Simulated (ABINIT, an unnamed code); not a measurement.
# How the form of the self-energy moves the gap of SF6 (Im-3m)

Aim: compare treatments of exchange, screening and correlation for the gap of SF6 (Im-3m).

Program: ABINIT 10.8.3. Level of theory: LDA and many-body steps on it, plane waves. Results are calculated unless marked as measured.

## (1) Set-up

The structure is cubic, space group Im-3m (No. 229). The conventional cell has a = 5.747 Å, b = 5.747 Å, c = 5.747 Å, α = 90.00°, β = 90.00°, γ = 90.00°. Nearest to S lie 6 F at 1.58 Å. Nearest to F lie 1 S at 1.58 Å. Farther neighbours and most contacts between anions are not listed.

The cell and positions are those that the Materials Project relaxed with its own functionals (PBE, PBE+U or r2SCAN), kept fixed.

## (2) Empty states on the mesh, 2×2×2 mesh, 194 bands

This step: ABINIT 10.8.3; DFT, LDA, plane waves, norm-conserving pseudopotentials.

The sums over transitions need many empty states on a uniform mesh; this step solves for them.

run.abi reads:

```
acell 3*1.0 Angstrom
rprim 
  -2.873504736200 2.873504736200 2.873504736200
  2.873504736200 -2.873504736200 2.873504736200
  2.873504736200 2.873504736200 -2.873504736200
ntypat 2
znucl 16 9
natom 7
typat 1 2 2 2 2 2 2
xred 
  0.000000000000 0.000000000000 0.000000000000
  0.725627210000 0.725627210000 0.000000000000
  0.274372790000 0.274372790000 0.000000000000
  0.000000000000 0.274372790000 0.274372790000
  0.000000000000 0.725627210000 0.725627210000
  0.725627210000 0.000000000000 0.725627210000
  0.274372790000 0.000000000000 0.274372790000
pp_dirpath "pseudos"
pseudos "S.upf, F.upf"
ecut 36
ngkpt 2 2 2
nshiftk 1
shiftk 0 0 0
kptopt 1
chksymbreak 0
iscf -2
irdden 1
istwfk *1
nband 194
nbdbuf 16
tolwfr 1e-09
nstep 60
prtvol 0
indata_prefix "in"
outdata_prefix "out"
tmpdata_prefix "tmp"
```

Launch:

```console
OMP_NUM_THREADS=1 mpirun -n 3 abinit run.abi > log
```

Numbers of over 12 decimals in the logs are rounded to 6 here.

What it wrote:

```text
.Version 10.8.3 of ABINIT. v10.8.2 released Aug 2026.

 Symmetries : space group Im -3 m (#229); Bravais cI (body-center cubic)
[... echo of the input left out ...]
== DATASET  1 ==================================================================
-   mpi_nproc: 3, omp_nthreads: 1 (-1 if OMP is not activated)

--- !DatasetInfo
iteration_state: {dtset: 1, }
dimensions: {natom: 7, nkpt: 3, mband: 194, nsppol: 1, nspinor: 1, nspden: 1, mpw: 6620, }
cutoff_energies: {ecut:  36.0, pawecutdg:  -1.0, }
[...]
2.82056    2.82056    2.82056    2.82556    2.86753    2.89528    2.89528    2.90502
   2.90502    2.90502    2.94872    2.94873    2.96599    2.96653    2.96654    2.96662
   2.97483    2.97491
 prteigrs : prtvol=0 or 1, do not print more k-points.

== END DATASET(S) ==============================================================
================================================================================

 -outvars: echo values of variables after computation  --------
            nband         194
             nkpt           3
          spgroup         229
 [... the other variables as echoed above ...]

 Calculation completed.
```

Wall time 94 s (3 MPI ranks of Intel Xeon Platinum 8259CL at 2.50GHz (Skylake/Cascade Lake), shared host); peak memory 0.36 GiB.

This step gave:

* gap: 6.132 eV
* k of the valence top: 0, 0, 0
* k of the conduction bottom: 0, 0, 0
* least direct gap: 6.132 eV
* k points computed: 3
* lowest point of the top converged band, above the valence top: 80.1982 eV

On this mesh the gap is 6.132 eV.

The density comes from a self-consistent run that is not shown.

## (3) Screening, 2×2×2 mesh, 86 bands, screening to 114.3 eV

The RPA dielectric matrix is built and inverted for each q.

This step: RPA screening on LDA, plane waves, norm-conserving pseudopotentials.

run.abi, as its differences from that of step 2:

```diff
@@ -25,10 +25,11 @@
 chksymbreak 0
-iscf -2
-irdden 1
 istwfk *1
-nband 194
-nbdbuf 16
-tolwfr 1e-09
-nstep 60
-prtvol 0
+occopt 1
+irdwfk 1
+optdriver 3
+nband 86
+ecuteps 4.2
+inclvkb 2
+awtr 1
+symchi 1
 indata_prefix "in"
@@ -36 +37,2 @@
 tmpdata_prefix "tmp"
+fftgw 31
```

Launch:

```console
OMP_NUM_THREADS=1 mpirun -n 4 abinit run.abi > log
```

What it wrote:

```text
.Version 10.8.3 of ABINIT. v10.8.2 released Aug 2026.

 Symmetries : space group Im -3 m (#229); Bravais cI (body-center cubic)
[... echo of the input left out ...]
== DATASET  1 ==================================================================
-   mpi_nproc: 4, omp_nthreads: 1 (-1 if OMP is not activated)

--- !DatasetInfo
iteration_state: {dtset: 1, }
dimensions: {natom: 7, nkpt: 3, mband: 86, nsppol: 1, nspinor: 1, nspden: 1, mpw: 6620, }
cutoff_energies: {ecut:  36.0, pawecutdg:  -1.0, }
electrons: {nelect:   4.80000000E+01, charge:   0.00000000E+00, occopt:   1.00000000E+00, tsmear:   1.00000000E-02, }

 SCREENING: Calculation of the susceptibility and dielectric matrices

 Based on a program developped by R.W. Godby, V. Olevano, G. Onida, and L. Reining.
 Incorporated in ABINIT by V. Olevano, G.-M. Rignanese, and M. Torrent.
.Using double precision arithmetic ; gwpc =  8

[... cell and pseudopotentials left out ...]
--------------------------------------------------------------------------------

 ==== K-mesh for the wavefunctions ====
 Number of points in the irreducible wedge :     3
[... list of points left out ...]
 Together with 48 symmetry operations and time-reversal symmetry
 yields     8 points in the full Brillouin Zone.

 ==== Q-mesh for the screening function ====
 Number of points in the irreducible wedge :     3
[... list of points left out ...]
 Together with 48 symmetry operations and time-reversal symmetry
 yields     8 points in the full Brillouin Zone.

 setmesh: FFT mesh size selected  =    45x   45x   45
          total number of points  =        91125

 vcoul_init : cutoff-mode = AUXILIARY_FUNCTION
 q-points for optical limit:   1
     1)      0.000010    0.000020    0.000030

- screening: taking advantage of time-reversal symmetry
- Maximum band index for partially occupied states nbvw = 24
- Remaining bands to be divided among processors   nbcw = 62
- Number of bands treated by each node ~15

 Number of electrons calculated from density =   48.0000; Expected =   48.0000
 average of density, n =  0.074946
 r_s =    1.4714
 omega_plasma =   26.4077 [eV]

 calculating chi0 at frequencies [eV] :
  1    0.000000E+00    0.000000E+00
  2    0.000000E+00    2.640767E+01

--------------------------------------------------------------------------------
  q-point number  1        q = ( 0.000000, 0.000000, 0.000000) [r.l.u.]
--------------------------------------------------------------------------------
[... chi0 elements left out ...]
 For q-point:  0.000010 0.000020 0.000030
  dielectric constant =   1.7506
  dielectric constant without local fields =   1.9778

  Average fulfillment of the sum rule on Im[epsilon] for q-point    1 :     33.85  [%]
[... wings left out ...]
  q-point number  2        q = ( 0.500000, 0.000000, 0.000000) [r.l.u.]
--------------------------------------------------------------------------------
[... chi0 elements left out ...]
  Average fulfillment of the sum rule on Im[epsilon] for q-point    2 :     40.27  [%]

 [... 1 further q-points ...]
```

The job ended after 31 s (4 MPI ranks; peak memory 1.3 GiB; 2.1 min of CPU time).

Numbers from this step:

```yaml
eps_infinity_with_local_fields_on_this_mesh_along_the_program_s_q_direction: 1.751
the_same_without_local_fields: 1.978
plasma_frequency: 26.41 eV
plane_waves_in_the_screening_matrix: 249
```

Local fields lower ε∞ by 11 %. On a Γ-centred mesh this coarse the value itself is usually too large, while a short band sum pulls it down.

## (4) G0W0, Godby-Needs plasmon pole

The self-energy is evaluated for the states that the input lists, and the levels follow from it, in one-shot runs by the linearised quasiparticle equation.

This step: G0W0 on LDA, plane waves, norm-conserving pseudopotentials.

run.abi, as its differences from that of step 3:

```diff
@@ -28,8 +28,15 @@
 irdwfk 1
-optdriver 3
+optdriver 4
 nband 86
+gwcalctyp 0
+ecutsigx 36
+symsigma 1
+nkptgw 1
+kptgw 
+  0.0000000000 0.0000000000 0.0000000000
+bdgw 
+  22 26
 ecuteps 4.2
-inclvkb 2
-awtr 1
-symchi 1
+irdscr 1
+ppmodel 1
 indata_prefix "in"
```

What it wrote:

```text
.Version 10.8.3 of ABINIT. v10.8.2 released Aug 2026.

 Symmetries : space group Im -3 m (#229); Bravais cI (body-center cubic)
[... echo of the input left out ...]
== DATASET  1 ==================================================================
-   mpi_nproc: 4, omp_nthreads: 1 (-1 if OMP is not activated)

--- !DatasetInfo
iteration_state: {dtset: 1, }
dimensions: {natom: 7, nkpt: 3, mband: 86, nsppol: 1, nspinor: 1, nspden: 1, mpw: 6620, }
cutoff_energies: {ecut:  36.0, pawecutdg:  -1.0, }
electrons: {nelect:   4.80000000E+01, charge:   0.00000000E+00, occopt:   1.00000000E+00, tsmear:   1.00000000E-02, }

 SIGMA: Calculation of the GW corrections

 Based on a program developped by R.W. Godby, V. Olevano, G. Onida, and L. Reining.
 Incorporated in ABINIT by V. Olevano, G.-M. Rignanese, and M. Torrent.
.Using double precision arithmetic ; gwpc =  8

[... cell and pseudopotentials left out ...]
--------------------------------------------------------------------------------

 ==== K-mesh for the wavefunctions ====
 Number of points in the irreducible wedge :     3
[... list of points left out ...]
 Together with 48 symmetry operations and time-reversal symmetry
 yields     8 points in the full Brillouin Zone.

 ==== Q-mesh for screening function ====
 Number of points in the irreducible wedge :     3
[... list of points left out ...]
 Together with 48 symmetry operations and time-reversal symmetry
 yields     8 points in the full Brillouin Zone.

 vcoul_init : cutoff-mode = AUXILIARY_FUNCTION
 q-points for optical limit:   1
     1)      0.000010    0.000020    0.000030
 setmesh: FFT mesh size selected  =    45x   45x   45
          total number of points  =        91125

 Number of electrons calculated from density =   48.0000; Expected =   48.0000
 average of density, n =  0.074946
 r_s =    1.4714
 omega_plasma =   26.4077 [eV]

 === KS Band Gaps ===
  >>>> For spin  1
   Minimum direct gap =   6.1318 [eV], located at k-point      :   0.0000  0.0000  0.0000
   Fundamental gap    =   6.1318 [eV], Top of valence bands at :   0.0000  0.0000  0.0000
                                       Bottom of conduction at :   0.0000  0.0000  0.0000
 SIGMA fundamental parameters:
 PLASMON POLE MODEL  1
 number of plane-waves for SigmaX                 6603
 number of plane-waves for SigmaC and W            249
 number of plane-waves for wavefunctions          6603
 number of bands                                    86
 number of independent spin polarizations            1
 number of spinorial components                      1
 number of k-points in IBZ                           3
 number of q-points in IBZ                           3
 number of symmetry operations                      48
 number of k-points in BZ                            8
 number of q-points in BZ                            8
 number of frequencies for dSigma/dE                 9
 frequency step for dSigma/dE [eV]                0.25
 number of omega for Sigma on real axis              0
 max omega for Sigma on real axis  [eV]           0.00
 zcut for avoiding poles [eV]                     0.10

 EPSILON^-1 parameters (SCR file):
 dimension of the eps^-1 matrix on file            249
 dimension of the eps^-1 matrix used               249
 number of plane-waves for wavefunctions          6603
 number of bands                                    86
 number of q-points in IBZ                           3
 number of frequencies                               2
 number of real frequencies                          1
 number of imag frequencies                          1

 matrix elements of self-energy operator (all in [eV])

 Perturbative Calculation

--- !SelfEnergy_ee
iteration_state: {dtset: 1, }
kpoint     : [   0.000,    0.000,    0.000, ]
spin       : 1
KS_gap     :    6.132
QP_gap     :   11.998
Delta_QP_KS:    5.866
data: !SigmaeeData |
     Band     E0 <VxcDFT>   SigX SigC(E0)      Z dSigC/dE  Sig(E)    E-E0       E
       22  -3.665 -23.540 -31.261   4.923   0.839  -0.192 -25.887  -2.347  -6.012
       23  -3.665 -23.540 -31.261   4.923   0.839  -0.192 -25.887  -2.347  -6.012
       24  -3.665 -23.540 -31.261   4.923   0.839  -0.192 -25.887  -2.347  -6.012
       25   2.467 -18.486 -12.553  -1.920   0.877  -0.140 -14.966   3.520   5.986
       26   6.635 -10.216  -5.170  -2.141   0.909  -0.100  -7.576   2.640   9.275

== END DATASET(S) ==============================================================
================================================================================

 -outvars: echo values of variables after computation  --------
           etotal      0.0000000000E+00
            nband          86
             nkpt           3
          spgroup         229
 [... the other variables as echoed above ...]

 Calculation completed.
```

Elapsed: 7.3 s, on 4 MPI ranks; peak memory 0.89 GiB.

Numbers from this step:

| Property | Result |
| --- | --- |
| G0W0 gap on the points computed | 12.00 eV |
| starting gap on the mesh | 6.132 eV |
| k of the valence top | 0, 0, 0 |
| k of the conduction bottom | 0, 0, 0 |
| Z at the valence top | 0.839 |
| Z at the conduction bottom | 0.877 |
| least direct G0W0 gap on the computed points | 12.00 eV |

The gap on the mesh goes from 6.13 eV to 12.00 eV, a correction of +5.87 eV.

## (5) G0W0, Hybertsen-Louie plasmon pole

run.abi, as its differences from that of step 4:

```diff
@@ -40,3 +40,3 @@
 irdscr 1
-ppmodel 1
+ppmodel 2
 indata_prefix "in"
```

What it wrote:

```text
.Version 10.8.3 of ABINIT. v10.8.2 released Aug 2026.

 Symmetries : space group Im -3 m (#229); Bravais cI (body-center cubic)
[... echo of the input left out ...]
== DATASET  1 ==================================================================
-   mpi_nproc: 4, omp_nthreads: 1 (-1 if OMP is not activated)

--- !DatasetInfo
iteration_state: {dtset: 1, }
dimensions: {natom: 7, nkpt: 3, mband: 86, nsppol: 1, nspinor: 1, nspden: 1, mpw: 6620, }
cutoff_energies: {ecut:  36.0, pawecutdg:  -1.0, }
electrons: {nelect:   4.80000000E+01, charge:   0.00000000E+00, occopt:   1.00000000E+00, tsmear:   1.00000000E-02, }

 SIGMA: Calculation of the GW corrections

 Based on a program developped by R.W. Godby, V. Olevano, G. Onida, and L. Reining.
 Incorporated in ABINIT by V. Olevano, G.-M. Rignanese, and M. Torrent.
.Using double precision arithmetic ; gwpc =  8

[... cell and pseudopotentials left out ...]
--------------------------------------------------------------------------------

 ==== K-mesh for the wavefunctions ====
 Number of points in the irreducible wedge :     3
[... list of points left out ...]
 Together with 48 symmetry operations and time-reversal symmetry
 yields     8 points in the full Brillouin Zone.

 ==== Q-mesh for screening function ====
 Number of points in the irreducible wedge :     3
[... list of points left out ...]
 Together with 48 symmetry operations and time-reversal symmetry
 yields     8 points in the full Brillouin Zone.

 vcoul_init : cutoff-mode = AUXILIARY_FUNCTION
 q-points for optical limit:   1
     1)      0.000010    0.000020    0.000030
 setmesh: FFT mesh size selected  =    45x   45x   45
          total number of points  =        91125

 Number of electrons calculated from density =   48.0000; Expected =   48.0000
[...]
number of q-points in IBZ                           3
 number of symmetry operations                      48
 number of k-points in BZ                            8
 number of q-points in BZ                            8
 number of frequencies for dSigma/dE                 9
 frequency step for dSigma/dE [eV]                0.25
 number of omega for Sigma on real axis              0
 max omega for Sigma on real axis  [eV]           0.00
 zcut for avoiding poles [eV]                     0.10

 EPSILON^-1 parameters (SCR file):
 dimension of the eps^-1 matrix on file            249
 dimension of the eps^-1 matrix used               249
 number of plane-waves for wavefunctions          6603
 number of bands                                    86
 number of q-points in IBZ                           3
 number of frequencies                               2
 number of real frequencies                          1
 number of imag frequencies                          1

 matrix elements of self-energy operator (all in [eV])

 Perturbative Calculation

--- !SelfEnergy_ee
iteration_state: {dtset: 1, }
kpoint     : [   0.000,    0.000,    0.000, ]
spin       : 1
KS_gap     :    6.132
QP_gap     :   12.812
Delta_QP_KS:    6.680
data: !SigmaeeData |
     Band     E0 <VxcDFT>   SigX SigC(E0)      Z dSigC/dE  Sig(E)    E-E0       E
       22  -3.665 -23.540 -31.261   4.265   0.909  -0.100 -26.681  -3.141  -6.806
       23  -3.665 -23.540 -31.261   4.265   0.909  -0.100 -26.681  -3.141  -6.806
       24  -3.665 -23.540 -31.261   4.265   0.909  -0.100 -26.681  -3.141  -6.806
       25   2.467 -18.486 -12.553  -2.086   0.920  -0.087 -14.947   3.539   6.006
       26   6.635 -10.216  -5.170  -2.252   0.940  -0.064  -7.590   2.625   9.261

== END DATASET(S) ==============================================================
================================================================================

 -outvars: echo values of variables after computation  --------
           etotal      0.0000000000E+00
            nband          86
             nkpt           3
          spgroup         229
 [... the other variables as echoed above ...]

 Calculation completed.
```

The job ended after 9.5 s (4 MPI ranks; peak memory 0.98 GiB; 37 s of CPU time).

Numbers from this step:

```yaml
g0w0_gap_on_the_points_computed: 12.81 eV
starting_gap_on_the_mesh: 6.132 eV
k_of_the_valence_top: 0, 0, 0
k_of_the_conduction_bottom: 0, 0, 0
z_at_the_valence_top: 0.909
z_at_the_conduction_bottom: 0.92
least_direct_g0w0_gap_on_the_computed_points: 12.81 eV
```

Against G0W0 in ABINIT (2×2×2 mesh, 86 bands, screening to 114.3 eV, Godby-Needs plasmon pole), the gap moves by +0.814 eV.

## (6) G0W0, von der Linden-Horsch plasmon pole

run.abi, as its differences from that of step 5:

```diff
@@ -40,3 +40,3 @@
 irdscr 1
-ppmodel 2
+ppmodel 3
 indata_prefix "in"
```

What it wrote:

```text
.Version 10.8.3 of ABINIT. v10.8.2 released Aug 2026.

 Symmetries : space group Im -3 m (#229); Bravais cI (body-center cubic)
[... echo of the input left out ...]
== DATASET  1 ==================================================================
-   mpi_nproc: 4, omp_nthreads: 1 (-1 if OMP is not activated)

--- !DatasetInfo
iteration_state: {dtset: 1, }
dimensions: {natom: 7, nkpt: 3, mband: 86, nsppol: 1, nspinor: 1, nspden: 1, mpw: 6620, }
cutoff_energies: {ecut:  36.0, pawecutdg:  -1.0, }
[...]
24  -3.665 -23.540 -31.261   4.934   0.906  -0.104 -26.065  -2.525  -6.190
       25   2.467 -18.486 -12.553  -1.907   0.925  -0.081 -14.760   3.726   6.192
       26   6.635 -10.216  -5.170  -2.226   0.951  -0.052  -7.535   2.681   9.317

== END DATASET(S) ==============================================================
================================================================================

 -outvars: echo values of variables after computation  --------
           etotal      0.0000000000E+00
            nband          86
             nkpt           3
          spgroup         229
 [... the other variables as echoed above ...]

 Calculation completed.
```

Run time: 9 s. Hardware: 4 MPI ranks; peak memory 0.79 GiB; 35 s of CPU time.

Numbers from this step:

| Item | Value |
| --- | --- |
| G0W0 gap on the points computed | 12.38 eV |
| starting gap on the mesh | 6.132 eV |
| k of the valence top | 0, 0, 0 |
| k of the conduction bottom | 0, 0, 0 |
| least direct G0W0 gap on the computed points | 12.38 eV |

Against G0W0 in ABINIT (2×2×2 mesh, 86 bands, screening to 114.3 eV, Godby-Needs plasmon pole), the gap moves by +0.384 eV.

[end of part 1 of 2]

[Paths, hosts, dates, memory and timing lines, banners, echoed tables and standing remarks are left out of the program output.]

[Logs are printed without paths, hosts, clocks, repeated set-up lines and the standing remarks that a program may print on its own settings, such as how far it seeks lower states.]

[Runs of the session that timed out or met a known fault of the program may be left out.]

[Hosts, paths, dates, database ids (printed as entryN), source tags and the programs' standing remarks are cut or masked in the printed files.]

[G0W0 gaps are taken among the corrected bands and points alone; a level outside them can change the order at an edge.]

[Where the unnamed code stands beside ABINIT at settings called matched, ABINIT's density can come from a denser mesh and the files from another edition; pairs whose starting gaps differed by over 0.03 eV were left out, so agreement reads better than it is.]
